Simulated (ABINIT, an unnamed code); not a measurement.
## KH2N (P2_1/m): one start, several treatments of the self-energy

Wanted: the gap of KH2N (P2_1/m) under several approximations, with cost.

Method: LDA and many-body steps on it, plane waves, in ABINIT 10.8.3.

This is a report of a sequence of runs, with most program output left out.

## Step 1: The structure

Symmetry: P2_1/m, No. 11, monoclinic system. Conventional cell: a = 4.586 Å, b = 3.904 Å, c = 6.223 Å, α = 90.00°, β = 95.80°, γ = 90.00°. Nearest to K lie 6 H at 2.75 to 2.80 Å and 6 N at 2.99 to 3.26 Å. H has 1 N at 1.04 Å and 3 H at 1.64 to 2.34 Å and 3 K at 2.75 to 2.80 Å nearest. Nearest to N lie 6 H at 1.04 to 3.15 Å and 6 K at 2.99 to 3.26 Å. Farther neighbours and most contacts between anions are not listed.

Coordinates:

```cif
data_structure
_symmetry_space_group_name_H-M 'P 1'
_symmetry_Int_Tables_number 1
_cell_length_a 4.5860
_cell_length_b 3.9040
_cell_length_c 6.2230
_cell_angle_alpha 90.000
_cell_angle_beta 95.800
_cell_angle_gamma 90.000
_cell_volume 110.84
loop_
_atom_site_label
_atom_site_type_symbol
_atom_site_fract_x
_atom_site_fract_y
_atom_site_fract_z
_atom_site_occupancy
K1 K 0.22800 0.25000 0.29500 1
K2 K 0.77200 0.75000 0.70500 1
H3 H 0.29000 0.04000 0.88000 1
H4 H 0.71000 0.54000 0.12000 1
H5 H 0.71000 0.96000 0.12000 1
H6 H 0.29000 0.46000 0.88000 1
N7 N 0.28900 0.25000 0.77800 1
N8 N 0.71100 0.75000 0.22200 1
```

The cell and positions come from the Crystallography Open Database and are kept as given unless a step says otherwise.

## Step 2: Empty states on the mesh, 4×4×2 mesh, 293 bands

This step: ABINIT 10.8.3; DFT, LDA, plane waves, norm-conserving pseudopotentials.

The sums over transitions need many empty states on a uniform mesh; this step solves for them.

run.abi

```
acell 3*1.0 Angstrom
rprim 
  4.586000000000 -0.000000000000 -0.000000000000
  -0.000000000000 3.904000000000 0.000000000000
  -0.628873337400 0.000000000000 6.191142651000
ntypat 3
znucl 19 1 7
natom 8
typat 1 1 2 2 2 2 3 3
xred 
  0.228000000000 0.250000000000 0.295000000000
  0.772000000000 0.750000000000 0.705000000000
  0.290000000000 0.040000000000 0.880000000000
  0.710000000000 0.540000000000 0.120000000000
  0.710000000000 0.960000000000 0.120000000000
  0.290000000000 0.460000000000 0.880000000000
  0.289000000000 0.250000000000 0.778000000000
  0.711000000000 0.750000000000 0.222000000000
pp_dirpath "pseudos"
pseudos "K.upf, H.upf, N.upf"
ecut 36
ngkpt 4 4 2
nshiftk 1
shiftk 0 0 0
kptopt 1
chksymbreak 0
iscf -2
irdden 1
istwfk *1
nband 293
nbdbuf 26
tolwfr 1e-09
nstep 60
prtvol 0
indata_prefix "in"
outdata_prefix "out"
tmpdata_prefix "tmp"
```

Started as:

```sh
OMP_NUM_THREADS=1 mpirun -n 4 abinit run.abi > log
```

It took 8.4 min on 4 MPI ranks of Arm Neoverse V2, shared host; peak memory 0.92 GiB; 34 min of CPU time.

This step gave:

- gap: 1.719 eV
- k of the valence top: 0, 0, 0
- k of the conduction bottom: 0, 0, 0
- least direct gap: 1.719 eV
- k points computed: 18
- lowest point of the top converged band, above the valence top: 92.5163 eV

On this mesh the gap is 1.719 eV.

The density comes from a self-consistent run that is not shown.

## Step 3: Screening, 4×4×2 mesh, 118 bands, screening to 141.5 eV

The RPA dielectric matrix is built and inverted for each q.

This step: RPA screening on LDA, plane waves, norm-conserving pseudopotentials.

run.abi, as its differences from that of step 2:

```diff
@@ -26,10 +26,11 @@
 chksymbreak 0
-iscf -2
-irdden 1
 istwfk *1
-nband 293
-nbdbuf 26
-tolwfr 1e-09
-nstep 60
-prtvol 0
+occopt 1
+irdwfk 1
+optdriver 3
+nband 118
+ecuteps 5.2
+inclvkb 2
+awtr 1
+symchi 1
 indata_prefix "in"
```

The job ended after 3.8 min (4 MPI ranks; peak memory 3 GiB).

Numbers from this step:

* ε∞ with local fields, on this mesh, along the program's q direction: 2.610
* the same without local fields: 3.002
* plasma frequency: 19.95 eV
* plane waves in the screening matrix: 425

Local fields lower ε∞ by 13 %. On a Γ-centred mesh this coarse the value itself is usually too large, while a short band sum pulls it down.

## Step 4: G0W0, Godby-Needs plasmon pole

The self-energy is evaluated for the states that the input lists, and the levels follow from it, in one-shot runs by the linearised quasiparticle equation.

This step: G0W0 on LDA, plane waves, norm-conserving pseudopotentials.

run.abi, as its differences from that of step 3:

```diff
@@ -29,8 +29,15 @@
 irdwfk 1
-optdriver 3
+optdriver 4
 nband 118
+gwcalctyp 0
+ecutsigx 36
+symsigma 1
+nkptgw 1
+kptgw 
+  0.0000000000 0.0000000000 0.0000000000
+bdgw 
+  15 18
 ecuteps 5.2
-inclvkb 2
-awtr 1
-symchi 1
+irdscr 1
+ppmodel 1
 indata_prefix "in"
```

Wall time 19 s (4 MPI ranks); peak memory 2.9 GiB; 76 s of CPU time.

This step gave:

* G0W0 gap on the points computed: 3.786 eV
* starting gap on the mesh: 1.719 eV
* k of the valence top: 0, 0, 0
* k of the conduction bottom: 0, 0, 0
* Z at the valence top: 0.772
* Z at the conduction bottom: 0.848
* least direct G0W0 gap on the computed points: 3.786 eV

The gap on the mesh goes from 1.72 eV to 3.79 eV, a correction of +2.07 eV.

## Step 5: G0W0, Hybertsen-Louie plasmon pole

run.abi, as its differences from that of step 4:

```diff
@@ -41,3 +41,3 @@
 irdscr 1
-ppmodel 1
+ppmodel 2
 indata_prefix "in"
```

It took 18 s on 4 MPI ranks; peak memory 2.8 GiB.

Numbers from this step:

```
G0W0 gap on the points computed              : 4.108 eV
starting gap on the mesh                     : 1.719 eV
k of the valence top                         : 0, 0, 0
k of the conduction bottom                   : 0, 0, 0
Z at the valence top                         : 0.845
Z at the conduction bottom                   : 0.885
least direct G0W0 gap on the computed points : 4.108 eV
```

Against G0W0 in ABINIT (4×4×2 mesh, 118 bands, screening to 141.5 eV, Godby-Needs plasmon pole), the gap moves by +0.322 eV.

## Step 6: G0W0, von der Linden-Horsch plasmon pole

run.abi, as its differences from that of step 5:

```diff
@@ -41,3 +41,3 @@
 irdscr 1
-ppmodel 2
+ppmodel 3
 indata_prefix "in"
```

Wall time 15 s (4 MPI ranks); peak memory 2.6 GiB.

This step gave:

```
G0W0 gap on the points computed              : 3.91 eV
starting gap on the mesh                     : 1.719 eV
k of the valence top                         : 0, 0, 0
k of the conduction bottom                   : 0, 0, 0
least direct G0W0 gap on the computed points : 3.91 eV
```

Against G0W0 in ABINIT (4×4×2 mesh, 118 bands, screening to 141.5 eV, Godby-Needs plasmon pole), the gap moves by +0.124 eV.

## Step 7: One-shot Hartree-Fock

This step: one-shot Hartree-Fock on LDA, plane waves, norm-conserving pseudopotentials.

run.abi, as its differences from that of step 6:

```diff
@@ -30,4 +30,4 @@
 optdriver 4
-nband 118
-gwcalctyp 0
+nband 20
+gwcalctyp 5
 ecutsigx 36
@@ -39,5 +39,4 @@
   15 18
-ecuteps 5.2
-irdscr 1
-ppmodel 3
+ixc_sigma 40
+fftgw 31
 indata_prefix "in"
```

Wall time 3.5 s (4 MPI ranks); peak memory 1 GiB.

This step gave:

```yaml
quasiparticle_gap_on_the_points_computed: 10.10 eV
starting_gap_on_the_mesh: 1.719 eV
k_of_the_valence_top: 0, 0, 0
k_of_the_conduction_bottom: 0, 0, 0
least_direct_quasiparticle_gap_on_the_computed_points: 10.10 eV
```

Against G0W0 in ABINIT (4×4×2 mesh, 118 bands, screening to 141.5 eV, Godby-Needs plasmon pole), the gap moves by +6.317 eV.

## Step 8: Screening, 4×4×2 mesh, 118 bands, screening to 141.5 eV

This step: RPA screening on LDA, plane waves, norm-conserving pseudopotentials.

run.abi, as its differences from that of step 7:

```diff
@@ -29,14 +29,14 @@
 irdwfk 1
-optdriver 4
-nband 20
-gwcalctyp 5
-ecutsigx 36
-symsigma 1
-nkptgw 1
-kptgw 
-  0.0000000000 0.0000000000 0.0000000000
-bdgw 
-  15 18
-ixc_sigma 40
-fftgw 31
+optdriver 3
+nband 118
+ecuteps 5.2
+inclvkb 2
+awtr 1
+symchi 1
+gwcalctyp 2
+nfreqre 16
+freqremax 40 eV
+nfreqim 8
+spmeth 1
+nomegasf 120
 indata_prefix "in"
```

The job ended after 5.7 min (4 MPI ranks; peak memory 4 GiB; 23 min of CPU time).

This step gave:

```
ε∞ with local fields, on this mesh, along the program's q direction : 2.620
the same without local fields                                       : 3.013
plasma frequency                                                    : 19.95 eV
plane waves in the screening matrix                                 : 425
```

## Step 9: G0W0, contour deformation

This step: G0W0 on LDA, plane waves, norm-conserving pseudopotentials.

run.abi, as its differences from that of step 8:

```diff
@@ -29,14 +29,15 @@
 irdwfk 1
-optdriver 3
+optdriver 4
 nband 118
+gwcalctyp 2
+ecutsigx 36
+symsigma 1
+nkptgw 1
+kptgw 
+  0.0000000000 0.0000000000 0.0000000000
+bdgw 
+  15 18
 ecuteps 5.2
-inclvkb 2
-awtr 1
-symchi 1
-gwcalctyp 2
-nfreqre 16
-freqremax 40 eV
-nfreqim 8
-spmeth 1
-nomegasf 120
+irdscr 1
+gwmem 01
 indata_prefix "in"
```

Run time: 16 s. Hardware: 4 MPI ranks; peak memory 2.3 GiB.

Numbers from this step:

```yaml
g0w0_gap_on_the_points_computed: 3.735 eV
starting_gap_on_the_mesh: 1.719 eV
k_of_the_valence_top: 0, 0, 0
k_of_the_conduction_bottom: 0, 0, 0
least_direct_g0w0_gap_on_the_computed_points: 3.735 eV
```

Against G0W0 in ABINIT (4×4×2 mesh, 118 bands, screening to 141.5 eV, Godby-Needs plasmon pole), the gap moves by −0.051 eV.

## Step 10: The runs together

Times are wall times on 4 MPI ranks of Arm Neoverse V2, shared host, good to a factor of about two. A run's time includes the screening step that it read.

```tsv
run	mesh	bands	screening cutoff (eV)	DFT gap (eV)	gap on the mesh (eV)	direct (eV)	ε∞ used	time
G0W0, Godby-Needs plasmon pole	4×4×2	118	141.5	1.719	3.786	3.786	2.61	4.2 min
G0W0, Hybertsen-Louie plasmon pole	4×4×2	118	141.5	1.719	4.108	4.108	2.61	4.1 min
G0W0, von der Linden-Horsch plasmon pole	4×4×2	118	141.5	1.719	3.910	3.910	2.61	4.1 min
one-shot Hartree-Fock	4×4×2	-	-	1.719	10.103	10.103	-	3.5 s
G0W0, contour deformation	4×4×2	118	141.5	1.719	3.735	3.735	2.62	6 min
```

## Step 11: Summary of results

| Property | Result |
| --- | --- |
| G0W0, Godby-Needs plasmon pole | 3.786 eV |
| G0W0, Hybertsen-Louie plasmon pole | 4.108 eV |
| G0W0, von der Linden-Horsch plasmon pole | 3.910 eV |
| one-shot Hartree-Fock | 10.103 eV |
| G0W0, contour deformation | 3.735 eV |
| known limits | not at the basis limit; coarse k mesh |

G0W0, Hybertsen-Louie plasmon pole: +0.322 eV against G0W0, Godby-Needs plasmon pole. G0W0, von der Linden-Horsch plasmon pole: +0.124 eV against G0W0, Godby-Needs plasmon pole. One-shot Hartree-Fock: +6.317 eV against G0W0, Godby-Needs plasmon pole. G0W0, contour deformation: −0.051 eV against G0W0, Godby-Needs plasmon pole. Bare exchange alone opens the gap to 10.10 eV; against G0W0, correlation takes back 6.32 eV. Bands and cutoff are finite, so the gap is not at the basis limit. The miss can reach some tenths of an eV and take either sign; the mesh is an error of its own. In the G0W0 runs levels were corrected at 1 k point alone, so a gap called «on the mesh» is the least over those, and an edge elsewhere would be missed. The 4×4×2 mesh is coarse for this cell, which bears on the long-range parts of exchange and screening.

[Paths, hosts, dates, memory and timing lines, banners, echoed tables and standing remarks are left out of the program output.]

[Logs are printed without paths, hosts, clocks, repeated set-up lines and the standing remarks that a program may print on its own settings, such as how far it seeks lower states.]

[Runs of the session that timed out or met a known fault of the program may be left out.]

[Hosts, paths, dates, database ids (printed as entryN), source tags and the programs' standing remarks are cut or masked in the printed files.]

[G0W0 gaps are taken among the corrected bands and points alone; a level outside them can change the order at an edge.]

[Where the unnamed code stands beside ABINIT at settings called matched, ABINIT's density can come from a denser mesh and the files from another edition; pairs whose starting gaps differed by over 0.03 eV were left out, so agreement reads better than it is.]
